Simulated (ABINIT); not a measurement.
## BN: shift of the fundamental gap against temperature, fitted and tested on a withheld row

The database entry behind the starting cell differs from later determinations by our own check (about 0.3 % short, minor phase), so it need not match the best structure at ambient conditions.

System: BN, 2 B and 2 N in the cell, space group P6_3/mmc. Cell as run: a = 2.498, b = 2.498, c = 6.636 Å, angles 90.0, 90.0, 120.0°, 4 atoms. From the study “BN: electron–phonon self-energy of the band edges in ABINIT”.

Method: DFT PBEsol, scalar-relativistic, plane waves, PseudoDojo norm-conserving pseudopotentials (ABINIT 10.8.3). Settings shared by all rows: cutoff 42 Ha, 30×30×12 k-mesh, fixed occupations, 5×5×2 q-mesh, fine mesh 30×30×12, 18 bands, sternheimer 1, zcut 0.01 eV, froehlich correction on.

Non-adiabatic Allen-Heine-Cardona theory, fixed cell.

The table, with one value held back:

```tsv
temperature (K)	shift of the fundamental gap (meV)
0	?
100	-277
200	-286
300	-300
400	-317
500	-338
600	-360
700	-385
800	-410
```

Q: Fit the rows given and predict the shift of the fundamental gap at temperature = 0 K.

**Law.** In a one-oscillator model the gap shift follows the Bose–Einstein number n = 1/(exp(Θ/T) − 1). A scan over Θ on the fitted rows gives the least misfit at Θ = 680 K, and the rest is a straight line in n. In symbols, ΔE = c0 + c1 n, with shift of the fundamental gap in meV.

**Fit.** Least squares on 8 rows: the means are 0.318814 for n and -334.125 for the value; the sums about the means are Sxx = 0.524325 and Sxy = -91.7526. So c1 = Sxy/Sxx = -174.99 and c0 = -334.125 − c1 × 0.318814 = -278.34.

```tsv
temperature (K)	n	computed	fit	computed − fit
100	0.001115	-277	-278.5	1.5
200	0.034525	-286	-284.4	-1.6
300	0.11564	-300	-298.6	-1.4
400	0.22352	-317	-317.5	0.5
500	0.34528	-338	-338.8	0.8
600	0.47484	-360	-361.4	1.4
700	0.60912	-385	-384.9	-0.1
800	0.74647	-410	-409.0	-1.0
```

An adiabatic single oscillator would have c0 = c1/2 = -87.5 meV; the fit has c0 = -278 meV. The two need not agree: several modes take part, and in a polar crystal a non-adiabatic part adds to the shift at all temperatures.

**Prediction.** At temperature = 0 K, n = 0, so the law predicts -278.3 meV. The computed value is -270 meV, 8.3 above the prediction (3.0 % of it). The row lies beyond the fitted rows, so this is an extrapolation. The miss is 7.1 times the rms residual of the fit, 1.2.

So the prediction fails: the law follows the fitted rows but not this one.

Wall times in the study that this comes from, which may hold more runs than are used here (ABINIT, PBEsol, BN, 4 atoms, cutoff 42 Ha, q-mesh 5×5×2), all on 8 MPI ranks of Intel Xeon Platinum 8259CL at 2.50GHz (Skylake/Cascade Lake), shared host:

| run | k-mesh | dense mesh | wall time |
| --- | --- | --- | --- |
| phonons and first-order potentials by linear response | 10×10×2 | – | 32 min |
| electron-phonon self-energy | 30×30×12 | 30×30×12 | 13 min |

Each time is that of one step. Some steps read the files of earlier runs, which need not all be listed here.

[Launcher and loader lines and one remark on files are left out of these logs.]

[Logs are printed without paths, hosts, clocks, repeated set-up lines and the standing remarks that a program may print on its own settings, such as how far it seeks lower states.]

[Hosts, paths, dates, database ids (printed as entryN), source tags and the programs' standing remarks are cut or masked in the printed files.]
